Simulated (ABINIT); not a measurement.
# SnS (Pnma): Bethe-Salpeter spectra with ABINIT, part 2 of 3

Aim: the absorption spectrum of SnS (Pnma) with electron-hole interaction, and what each part of the kernel does.

ABINIT 10.8.3; PBE and many-body steps on it, plane waves. Known limits of the many-body steps: not at the basis limit; no spin-orbit coupling; coarse k mesh; bindings not settled in the k mesh.

So far. Step 4 (Self-energy, 1×4×4 mesh, 133 bands, screening to 81.6 …): The gap on the mesh goes from 1.03 eV to 1.30 eV, a correction of +0.27 eV. Step 5 (Excitons): The lowest state lies at 1.508 eV, 0.179 eV under the direct gap.

## Step 6: Triplet (no exchange term)

Level of this step: Bethe-Salpeter equation on PBE with a scissors shift, plane waves, norm-conserving pseudopotentials (ABINIT).

Contents of run.abi:

```
acell 3*1.0 Angstrom
rprim 
  11.200000000000 0.000000000000 0.000000000000
  0.000000000000 3.987000000000 0.000000000000
  0.000000000000 0.000000000000 4.334000000000
ntypat 2
znucl 50 16
natom 8
typat 1 1 1 1 2 2 2 2
xred 
  0.119400000000 0.250000000000 0.119800000000
  0.380600000000 0.750000000000 0.619800000000
  0.619400000000 0.250000000000 0.380200000000
  0.880600000000 0.750000000000 0.880200000000
  0.850800000000 0.250000000000 0.479300000000
  0.649200000000 0.750000000000 0.979300000000
  0.350800000000 0.250000000000 0.020700000000
  0.149200000000 0.750000000000 0.520700000000
pp_dirpath "pseudos"
pseudos "Sn.upf, S.upf"
ecut 38
ngkpt 1 4 4
nshiftk 1
shiftk 0 0 0
kptopt 1
chksymbreak 0
istwfk *1
occopt 1
irdwfk 1
optdriver 99
bs_calctype 1
mbpt_sciss 0.270 eV
bs_loband 47
nband 66
bs_exchange_term 0
bs_coulomb_term 11
bs_coupling 0
bs_algorithm 1
bs_freq_mesh 0 6 0.05 eV
zcut 0.15 eV
ecuteps 3
ecutwfn 19
inclvkb 2
irdscr 1
indata_prefix "in"
outdata_prefix "out"
tmpdata_prefix "tmp"
```

Run with:

```console
$ OMP_NUM_THREADS=1 mpirun -n 4 abinit run.abi > log
```

Numbers of over 12 decimals in the logs are rounded to 6 here.

Output:

```text
.Version 10.8.3 of ABINIT. v10.8.2 released Aug 2026.

 Symmetries : space group Pn m a (# 62); Bravais oP (primitive ortho.)
[... echo of the input left out ...]
== DATASET  1 ==================================================================
-   mpi_nproc: 4, omp_nthreads: 1 (-1 if OMP is not activated)

--- !DatasetInfo
iteration_state: {dtset: 1, }
dimensions: {natom: 8, nkpt: 9, mband: 66, nsppol: 1, nspinor: 1, nspden: 1, mpw: 5192, }
cutoff_energies: {ecut:  19.0, pawecutdg:  -1.0, }
electrons: {nelect:   1.12000000E+02, charge:   0.00000000E+00, occopt:   1.00000000E+00, tsmear:   1.00000000E-02, }

 Exciton: Calculation of dielectric properties by solving the Bethe-Salpeter equation
 in frequency domain and reciprocal space on a transitions basis set.
 Based on a program developed by L. Reining, V. Olevano, F. Sottile,
 S. Albrecht, and G. Onida. Incorporated in ABINIT by M. Giantomassi.

.Using double precision arithmetic ; gwpc =  8

[... cell and pseudopotentials left out ...]
--------------------------------------------------------------------------------

 ==== K-mesh for the wavefunctions ====
 Number of points in the irreducible wedge :     9
[... list of points left out ...]
 Together with  8 symmetry operations and time-reversal symmetry
 yields    16 points in the full Brillouin Zone.

 ==== Q-mesh for the screening function ====
 Number of points in the irreducible wedge :     9
[... list of points left out ...]
 Together with  8 symmetry operations and time-reversal symmetry
 yields    16 points in the full Brillouin Zone.

 vcoul_init : cutoff-mode = AUXILIARY_FUNCTION
 q-points for optical limit:   1
     1)      0.000010    0.000020    0.000030
 setmesh: FFT mesh size selected  =    60x   24x   24
          total number of points  =        34560
[...]
average of density, n =  0.085440
 r_s =    1.4085
 omega_plasma =   28.1960 [eV]

. Writing resonant excitonic Hamiltonian on file out_BSR; file size=   0.02 [Gb].
 Direct diagonalization of the resonant excitonic Hamiltonian, Matrix size= 1600
. Using LAPACK sequential version.
 Excitonic eigenvalues in eV up to n=   32
   1.47848   1.49101   1.52641   1.65074   1.66100   1.66469   1.67422   1.67644
   1.75914   1.76561   1.78760   1.79035   1.84148   1.85682   1.91957   1.97407
   1.97642   1.98206   2.01539   2.02436   2.04852   2.06459   2.06485   2.07450
   2.11502   2.11878   2.14314   2.15195   2.16901   2.17224   2.17767   2.22736

 First excitonic eigenvalue=    1.48 [eV]
 Last  excitonic eigenvalue=   10.38 [eV]

 GW  direct gap       1.69  0.00 [eV]
 EXC direct gap       1.48  0.00 [eV]
 EXC binding energy   0.21  0.00 [eV]

 Excitonic eigenvalues up to the GW energy gap [eV]
  1 (  1.48  0.00)
  2 (  1.49  0.00)
  3 (  1.53  0.00)
[...]
7 (  1.67  0.00)
  8 (  1.68  0.00)

 Macroscopic dielectric function:
 omega [eV] <KS_RPA_nlf>  <GW_RPA_nlf>  <BSE>
   0.0000  18.4613   0.0000  16.7837   0.0000  20.4177   0.0000
   0.0500  18.4691   0.0478  16.7891   0.0330  20.4278   0.0618
   0.1000  18.4924   0.0960  16.8053   0.0662  20.4579   0.1241
[...]
0.4000  18.9789   0.4163  17.1396   0.2806  21.0875   0.5412
   0.4500  19.1238   0.4797  17.2378   0.3211  21.2757   0.6246

 Writing KS-RPA macroscopic dielectric function without local fields to file: out_RPA_NLF_MDF
 Writing GW-RPA macroscopic dielectric function without local fields to file: out_GW_NLF_MDF
 Writing EXC Macroscopic dielectric function to file: out_EXC_MDF

== END DATASET(S) ==============================================================
================================================================================

 -outvars: echo values of variables after computation  --------
           etotal      0.0000000000E+00
            nband          66
             nkpt           9
          spgroup          62
 [... the other variables as echoed above ...]

 Calculation completed.
```

It took 1.8 min on 4 MPI ranks of AMD EPYC 9R45, shared host; peak memory 1.3 GiB; 7.2 min of CPU time.

The lowest triplet lies at 1.478 eV; without spin-orbit coupling triplets are dark, so no spectrum is read.

## Step 7: Beyond Tamm-Dancoff

run.abi: that of step 6 with these lines changed.

```diff
@@ -32,7 +32,7 @@
 mbpt_sciss 0.270 eV
-bs_loband 47
-nband 66
-bs_exchange_term 0
+bs_loband 49
+nband 65
+bs_exchange_term 1
 bs_coulomb_term 11
-bs_coupling 0
+bs_coupling 1
 bs_algorithm 1
```

Output:

```text
.Version 10.8.3 of ABINIT. v10.8.2 released Aug 2026.

 Symmetries : space group Pn m a (# 62); Bravais oP (primitive ortho.)
[... echo of the input left out ...]
== DATASET  1 ==================================================================
-   mpi_nproc: 4, omp_nthreads: 1 (-1 if OMP is not activated)

--- !DatasetInfo
iteration_state: {dtset: 1, }
dimensions: {natom: 8, nkpt: 9, mband: 65, nsppol: 1, nspinor: 1, nspden: 1, mpw: 5192, }
cutoff_energies: {ecut:  19.0, pawecutdg:  -1.0, }
electrons: {nelect:   1.12000000E+02, charge:   0.00000000E+00, occopt:   1.00000000E+00, tsmear:   1.00000000E-02, }

 Exciton: Calculation of dielectric properties by solving the Bethe-Salpeter equation
 in frequency domain and reciprocal space on a transitions basis set.
 Based on a program developed by L. Reining, V. Olevano, F. Sottile,
 S. Albrecht, and G. Onida. Incorporated in ABINIT by M. Giantomassi.

.Using double precision arithmetic ; gwpc =  8

[... cell and pseudopotentials left out ...]
--------------------------------------------------------------------------------

 ==== K-mesh for the wavefunctions ====
 Number of points in the irreducible wedge :     9
[... list of points left out ...]
 Together with  8 symmetry operations and time-reversal symmetry
 yields    16 points in the full Brillouin Zone.

 ==== Q-mesh for the screening function ====
 Number of points in the irreducible wedge :     9
[... list of points left out ...]
 Together with  8 symmetry operations and time-reversal symmetry
 yields    16 points in the full Brillouin Zone.

 vcoul_init : cutoff-mode = AUXILIARY_FUNCTION
 q-points for optical limit:   1
     1)      0.000010    0.000020    0.000030
 setmesh: FFT mesh size selected  =    60x   24x   24
          total number of points  =        34560
[...]
q = (  3.368504  0.000000  0.000000) [r.l.u.]
 q = (  0.000000  1.199127  0.000000) [r.l.u.]
 q = (  0.000000  0.000000  1.303491) [r.l.u.]
 q = (  3.368504  0.000000  0.000000) [r.l.u.]
 q = (  0.000000  1.199127  0.000000) [r.l.u.]
 q = (  0.000000  0.000000  1.303491) [r.l.u.]
 Number of electrons calculated from density =  111.5870; Expected =  112.0000
 average of density, n =  0.085440
 r_s =    1.4085
 omega_plasma =   28.1960 [eV]

. Writing resonant excitonic Hamiltonian on file out_BSR; file size=   0.01 [Gb].
. Writing coupling excitonic Hamiltonian on file out_BSC; file size=   0.01 [Gb].
. Direct diagonalization of the full excitonic Hamiltonian, Matrix size= 2304
. Using LAPACK sequential version to solve FHv = ev with H positive definite.
 First excitonic eigenvalue:    1.51 [eV].
 Last  excitonic eigenvalue:   10.17 [eV].

 GW  direct gap       1.69  0.00 [eV]
 EXC direct gap       1.51  0.00 [eV]
 EXC binding energy   0.18  0.00 [eV]

 Excitonic eigenvalues up to the GW energy gap [eV]
*** (  1.51  0.00)
*** (  1.52  0.00)
*** (  1.56  0.00)

 Macroscopic dielectric function:
 omega [eV] <KS_RPA_nlf>  <GW_RPA_nlf>  <BSE>
   0.0000  17.6601   0.0000  16.0245   0.0000  17.4439  -0.0000
   0.0500  17.6678   0.0473  16.0299   0.0325  17.4516   0.0470
   0.1000  17.6909   0.0949  16.0459   0.0653  17.4746   0.0943
[...]
0.4000  18.1721   0.4119  16.3757   0.2770  17.9525   0.4074
   0.4500  18.3154   0.4748  16.4727   0.3170  18.0945   0.4687

 Writing KS-RPA macroscopic dielectric function without local fields to file: out_RPA_NLF_MDF
 Writing GW-RPA macroscopic dielectric function without local fields to file: out_GW_NLF_MDF
 Writing EXC Macroscopic dielectric function to file: out_EXC_MDF

== END DATASET(S) ==============================================================
================================================================================

 -outvars: echo values of variables after computation  --------
           etotal      0.0000000000E+00
            nband          65
             nkpt           9
          spgroup          62
 [... the other variables as echoed above ...]

 Calculation completed.
```

Elapsed: 2.4 min, on 4 MPI ranks; peak memory 1.3 GiB.

This step gave:

* direct gap of the transition levels: 1.687 eV
* transitions in the window: 1152
* lowest state: 1.51 eV
* binding of the lowest state below the direct gap: 0.1771 eV
* Coulomb term of one mesh cell: 0.2140 eV

The binding is 0.83 times the screened Coulomb term of one mesh cell (0.21 eV), so it is not shown settled.

The lowest state lies at 1.510 eV, 0.177 eV under the direct gap.

## Step 8: Model screening

run.abi: that of step 7 with these lines changed.

```diff
@@ -32,9 +32,9 @@
 mbpt_sciss 0.270 eV
-bs_loband 49
-nband 65
+bs_loband 45
+nband 69
 bs_exchange_term 1
-bs_coulomb_term 11
-bs_coupling 1
-bs_algorithm 1
-bs_freq_mesh 0 6 0.05 eV
+bs_coulomb_term 21
+bs_coupling 0
+bs_algorithm 2
+bs_freq_mesh 0 8 0.05 eV
 zcut 0.15 eV
@@ -43,3 +43,6 @@
 inclvkb 2
-irdscr 1
+mdf_epsinf 13.11
+irdden 1
+bs_haydock_niter 300
+bs_haydock_tol -0.02 0
 indata_prefix "in"
```

Output:

```text
.Version 10.8.3 of ABINIT. v10.8.2 released Aug 2026.

 Symmetries : space group Pn m a (# 62); Bravais oP (primitive ortho.)
[... echo of the input left out ...]
== DATASET  1 ==================================================================
-   mpi_nproc: 4, omp_nthreads: 1 (-1 if OMP is not activated)

--- !DatasetInfo
iteration_state: {dtset: 1, }
dimensions: {natom: 8, nkpt: 9, mband: 69, nsppol: 1, nspinor: 1, nspden: 1, mpw: 5192, }
cutoff_energies: {ecut:  19.0, pawecutdg:  -1.0, }
[...]
0.0500  18.9125   0.0479  17.2161   0.0331  18.9529   0.0467
   0.1000  18.9360   0.0962  17.2324   0.0664  18.9758   0.0938
[...]
0.4000  19.4239   0.4174  17.5679   0.2816  19.4509   0.4038
   0.4500  19.5692   0.4809  17.6665   0.3223  19.5917   0.4642

== END DATASET(S) ==============================================================
================================================================================

 -outvars: echo values of variables after computation  --------
           etotal      0.0000000000E+00
            nband          69
             nkpt           9
          spgroup          62
 [... the other variables as echoed above ...]

 Calculation completed.
```

Wall time 4 min (4 MPI ranks); peak memory 1.3 GiB; 16 min of CPU time.

This step gave:

```
direct gap of the transition levels : 1.687 eV
transitions in the window           : 2496
Coulomb term of one mesh cell       : 0.2140 eV
```

Mean over the three Cartesian directions of q; broadening 0.15 eV; transition window only. Limits: finite bands, cutoff and mesh; no spin-orbit coupling; coarse k mesh; exciton not shown settled in the k mesh. Table of ε₂ by photon energy; read off at these points:

| photon energy (eV) | BSE | no electron-hole interaction | Kohn-Sham, no shift |
| --- | --- | --- | --- |
| 0.00 | 0 | 0 | 0 |
| 0.20 | 0.190 | 0.134 | 0.196 |
| 0.40 | 0.404 | 0.282 | 0.417 |
| 0.60 | 0.673 | 0.459 | 0.704 |
| 0.80 | 1.06 | 0.693 | 1.13 |
| 1.00 | 1.69 | 1.04 | 1.89 |
| 1.20 | 2.96 | 1.63 | 3.67 |
| 1.40 | 6.56 | 2.89 | 8.87 |
| 1.60 | 14.9 | 6.61 | 18.0 |
| 1.80 | 24.4 | 13.9 | 18.0 |
| 2.00 | 21.1 | 20.3 | 20.6 |
| 2.20 | 31.1 | 17.9 | 28.4 |
| 2.25 | 32.1 | 19.6 | 27.6 |
| 2.40 | 29.2 | 27.7 | 25.1 |
| 2.45 | 27.7 | 28.6 | 24.5 |
| 2.60 | 25.5 | 26.3 | 21.8 |
| 2.80 | 19.5 | 24.1 | 15.4 |
| 3.00 | 15.3 | 16.8 | 13.9 |
| 3.20 | 18.1 | 13.7 | 18.3 |
| 3.25 | 18.9 | 13.7 | 17.8 |
| 3.40 | 16.3 | 17.4 | 15.3 |
| 3.60 | 13.0 | 16.4 | 17.5 |
| 3.80 | 14.9 | 15.4 | 19.0 |
| 3.90 | 15.3 | 18.4 | 19.5 |
| 4.00 | 15.7 | 19.3 | 18.7 |
| 4.20 | 13.4 | 19.5 | 16.3 |
| 4.40 | 9.86 | 17.3 | 11.3 |
| 4.60 | 8.06 | 13.1 | 10.7 |
| 4.80 | 8.57 | 10.5 | 9.66 |
| 5.00 | 7.79 | 10.0 | 8.44 |
| 5.20 | 6.71 | 8.80 | 7.29 |
| 5.40 | 5.79 | 7.65 | 7.94 |
| 5.60 | 6.50 | 7.38 | 8.14 |
| 5.80 | 6.53 | 8.12 | 7.16 |
| 6.00 | 5.42 | 7.60 | 6.92 |
| 6.20 | 6.46 | 6.51 | 7.03 |
| 6.40 | 5.70 | 7.64 | 5.81 |
| 6.60 | 5.03 | 5.98 | 4.66 |
| 6.80 | 4.50 | 5.11 | 4.77 |
| 7.00 | 4.41 | 4.68 | 3.94 |
| 7.20 | 3.19 | 4.44 | 2.53 |
| 7.40 | 2.14 | 2.97 | 2.09 |
| 7.60 | 2.01 | 2.11 | 1.98 |
| 7.80 | 1.89 | 2.08 | 2.08 |

## Step 9: Empty states on the mesh, 2×4×4 mesh, 78 bands

This step: DFT, PBE, plane waves, norm-conserving pseudopotentials.

run.abi: that of step 8 with these lines changed.

```diff
@@ -21,28 +21,15 @@
 ecut 38
-ngkpt 1 4 4
+ngkpt 2 4 4
 nshiftk 1
-shiftk 0 0 0
-kptopt 1
+shiftk 0.11 0.21 0.31
+kptopt 3
 chksymbreak 0
+iscf -2
+irdden 1
 istwfk *1
-occopt 1
-irdwfk 1
-optdriver 99
-bs_calctype 1
-mbpt_sciss 0.270 eV
-bs_loband 45
-nband 69
-bs_exchange_term 1
-bs_coulomb_term 21
-bs_coupling 0
-bs_algorithm 2
-bs_freq_mesh 0 8 0.05 eV
-zcut 0.15 eV
-ecuteps 3
-ecutwfn 19
-inclvkb 2
-mdf_epsinf 13.11
-irdden 1
-bs_haydock_niter 300
-bs_haydock_tol -0.02 0
+nband 78
+nbdbuf 6
+tolwfr 1e-09
+nstep 60
+prtvol 0
 indata_prefix "in"
```

Output:

```text
.Version 10.8.3 of ABINIT. v10.8.2 released Aug 2026.

 Symmetries : space group Pn m a (# 62); Bravais oP (primitive ortho.)
[... echo of the input left out ...]
== DATASET  1 ==================================================================
-   mpi_nproc: 4, omp_nthreads: 1 (-1 if OMP is not activated)

--- !DatasetInfo
iteration_state: {dtset: 1, }
dimensions: {natom: 8, nkpt: 32, mband: 78, nsppol: 1, nspinor: 1, nspden: 1, mpw: 14660, }
cutoff_energies: {ecut:  38.0, pawecutdg:  -1.0, }
[...]
0.27743    0.33934    0.35132    0.35179    0.36135    0.36543    0.39329    0.40751
   0.41660    0.43663    0.44673    0.45985    0.47158    0.48016    0.48481    0.50340
   0.50524    0.54711    0.55185    0.56048    0.57057    0.57649
 prteigrs : prtvol=0 or 1, do not print more k-points.

== END DATASET(S) ==============================================================
================================================================================

 -outvars: echo values of variables after computation  --------
            nband          78
             nkpt          32
          spgroup          62
 [... the other variables as echoed above ...]

 Calculation completed.
```

It took 3.2 min on 4 MPI ranks; peak memory 0.99 GiB; 13 min of CPU time.

This step gave:

```yaml
gap: 1.143 eV
k_of_the_valence_top: 0.055, 0.0525, -0.4225
k_of_the_conduction_bottom: 0.055, 0.0525, 0.0775
least_direct_gap: 1.352 eV
k_points_computed: 32
lowest_point_of_the_top_converged_band_above_the_valence_top: 6.971 eV
```

On this mesh the gap is 1.143 eV.

## Step 10: Denser, shifted k mesh (2×4×4)

This step: Bethe-Salpeter equation on PBE with a scissors shift, plane waves, norm-conserving pseudopotentials.

run.abi: that of step 9 with these lines changed.

```diff
@@ -26,10 +26,23 @@
 chksymbreak 0
-iscf -2
+istwfk *1
+occopt 1
+irdwfk 1
+optdriver 99
+bs_calctype 1
+mbpt_sciss 0.270 eV
+bs_loband 43
+nband 70
+bs_exchange_term 1
+bs_coulomb_term 21
+bs_coupling 0
+bs_algorithm 2
+bs_freq_mesh 0 8 0.05 eV
+zcut 0.15 eV
+ecuteps 3
+ecutwfn 19
+inclvkb 2
+mdf_epsinf 13.11
 irdden 1
-istwfk *1
-nband 78
-nbdbuf 6
-tolwfr 1e-09
-nstep 60
-prtvol 0
+bs_haydock_niter 300
+bs_haydock_tol -0.02 0
 indata_prefix "in"
```

Output:

```text
.Version 10.8.3 of ABINIT. v10.8.2 released Aug 2026.

 Symmetries : space group Pn m a (# 62); Bravais oP (primitive ortho.)
[... echo of the input left out ...]
== DATASET  1 ==================================================================
-   mpi_nproc: 4, omp_nthreads: 1 (-1 if OMP is not activated)

--- !DatasetInfo
iteration_state: {dtset: 1, }
dimensions: {natom: 8, nkpt: 32, mband: 70, nsppol: 1, nspinor: 1, nspden: 1, mpw: 5200, }
cutoff_energies: {ecut:  19.0, pawecutdg:  -1.0, }
[...]
0.0500  16.4009   0.0367  15.0263   0.0257  16.2346   0.0341
   0.1000  16.4189   0.0737  15.0390   0.0515  16.2513   0.0683
[...]
0.4000  16.7925   0.3186  15.2992   0.2178  16.5970   0.2921
   0.4500  16.9035   0.3666  15.3755   0.2490  16.6990   0.3351

== END DATASET(S) ==============================================================
================================================================================

 -outvars: echo values of variables after computation  --------
           etotal      0.0000000000E+00
            nband          70
             nkpt          32
          spgroup          62
 [... the other variables as echoed above ...]

 Calculation completed.
```

Run time: 21 min. Hardware: 4 MPI ranks; peak memory 3.7 GiB.

Numbers from this step:

| Quantity | Value |
| --- | --- |
| direct gap of the transition levels | 1.622 eV |
| transitions in the window | 6272 |
| Coulomb term of one mesh cell | 0.1698 eV |

Mean over the three Cartesian directions of q; broadening 0.15 eV; transition window only. Limits: finite bands, cutoff and mesh; no spin-orbit coupling; coarse k mesh; exciton not shown settled in the k mesh. ε₂ against photon energy; read off at these points:

```csv
photon energy (eV),BSE,no electron-hole interaction,"Kohn-Sham, no shift"
0.000,0,0,0
0.250,0.175,0.131,0.189
0.500,0.381,0.282,0.418
0.750,0.669,0.480,0.758
1.000,1.17,0.790,1.43
1.250,2.37,1.40,3.55
1.500,6.31,3.29,7.42
1.750,10.9,7.26,14.1
1.950,20.2,11.1,20.3
2.000,22.2,13.2,20.2
2.100,23.4,17.8,19.7
2.250,22.0,20.2,17.5
2.500,20.3,17.7,17.8
2.750,19.3,17.9,16.7
3.000,17.1,16.9,14.8
3.250,16.8,14.8,15.5
3.500,16.1,15.6,15.8
3.750,16.6,15.8,18.2
4.000,14.8,18.2,16.6
4.250,13.6,16.7,15.0
4.500,10.9,15.3,12.8
4.750,8.69,13.0,9.98
5.000,7.29,10.1,8.97
5.250,6.98,9.02,8.40
5.500,6.70,8.44,8.30
5.750,6.45,8.33,7.86
6.000,6.03,7.90,6.63
6.250,4.92,6.77,5.74
6.500,4.38,5.78,5.01
6.750,4.15,5.05,4.50
7.000,3.75,4.56,4.00
7.250,3.65,4.03,3.69
7.500,3.34,3.74,3.08
7.750,2.81,3.12,2.77
```

## Step 11: Empty states on the mesh, 2×6×6 mesh, 78 bands

This step: DFT, PBE, plane waves, norm-conserving pseudopotentials.

run.abi: that of step 10 with these lines changed.

```diff
@@ -21,3 +21,3 @@
 ecut 38
-ngkpt 2 4 4
+ngkpt 2 6 6
 nshiftk 1
@@ -26,23 +26,10 @@
 chksymbreak 0
+iscf -2
+irdden 1
 istwfk *1
-occopt 1
-irdwfk 1
-optdriver 99
-bs_calctype 1
-mbpt_sciss 0.270 eV
-bs_loband 43
-nband 70
-bs_exchange_term 1
-bs_coulomb_term 21
-bs_coupling 0
-bs_algorithm 2
-bs_freq_mesh 0 8 0.05 eV
-zcut 0.15 eV
-ecuteps 3
-ecutwfn 19
-inclvkb 2
-mdf_epsinf 13.11
-irdden 1
-bs_haydock_niter 300
-bs_haydock_tol -0.02 0
+nband 78
+nbdbuf 6
+tolwfr 1e-09
+nstep 60
+prtvol 0
 indata_prefix "in"
```

Output:

```text
.Version 10.8.3 of ABINIT. v10.8.2 released Aug 2026.

 Symmetries : space group Pn m a (# 62); Bravais oP (primitive ortho.)
[... echo of the input left out ...]
== DATASET  1 ==================================================================
-   mpi_nproc: 4, omp_nthreads: 1 (-1 if OMP is not activated)

--- !DatasetInfo
iteration_state: {dtset: 1, }
dimensions: {natom: 8, nkpt: 72, mband: 78, nsppol: 1, nspinor: 1, nspden: 1, mpw: 14665, }
cutoff_energies: {ecut:  38.0, pawecutdg:  -1.0, }
[...]
0.27628    0.34465    0.34973    0.34993    0.36227    0.37218    0.39256    0.41277
   0.42167    0.43489    0.44688    0.46745    0.46956    0.47915    0.48946    0.50435
   0.50560    0.54521    0.55248    0.55719    0.57127    0.57806
 prteigrs : prtvol=0 or 1, do not print more k-points.

== END DATASET(S) ==============================================================
================================================================================

 -outvars: echo values of variables after computation  --------
            nband          78
             nkpt          72
          spgroup          62
 [... the other variables as echoed above ...]

 Calculation completed.
```

Wall time 6.2 min (4 MPI ranks); peak memory 1.7 GiB; 25 min of CPU time.

Numbers from this step:

```yaml
gap: 0.9755 eV
k_of_the_valence_top: 0.055, 0.035, -0.4483
k_of_the_conduction_bottom: 0.055, -0.2983, 0.0517
least_direct_gap: 1.146 eV
k_points_computed: 72
lowest_point_of_the_top_converged_band_above_the_valence_top: 6.683 eV
```

On this mesh the gap is 0.976 eV.

(Part 2 of 3 ends here.)

[Paths, hosts, dates, memory and timing lines, banners, echoed tables and standing remarks are left out of the program output.]

[Logs are printed without paths, hosts, clocks, repeated set-up lines and the standing remarks that a program may print on its own settings, such as how far it seeks lower states.]

[Runs of the session that timed out or met a known fault of the program may be left out.]

[Hosts, paths, dates, database ids (printed as entryN), source tags and the programs' standing remarks are cut or masked in the printed files.]

[G0W0 gaps are taken among the corrected bands and points alone; a level outside them can change the order at an edge.]

[Where the unnamed code stands beside ABINIT at settings called matched, ABINIT's density can come from a denser mesh and the files from another edition; pairs whose starting gaps differed by over 0.03 eV were left out, so agreement reads better than it is.]
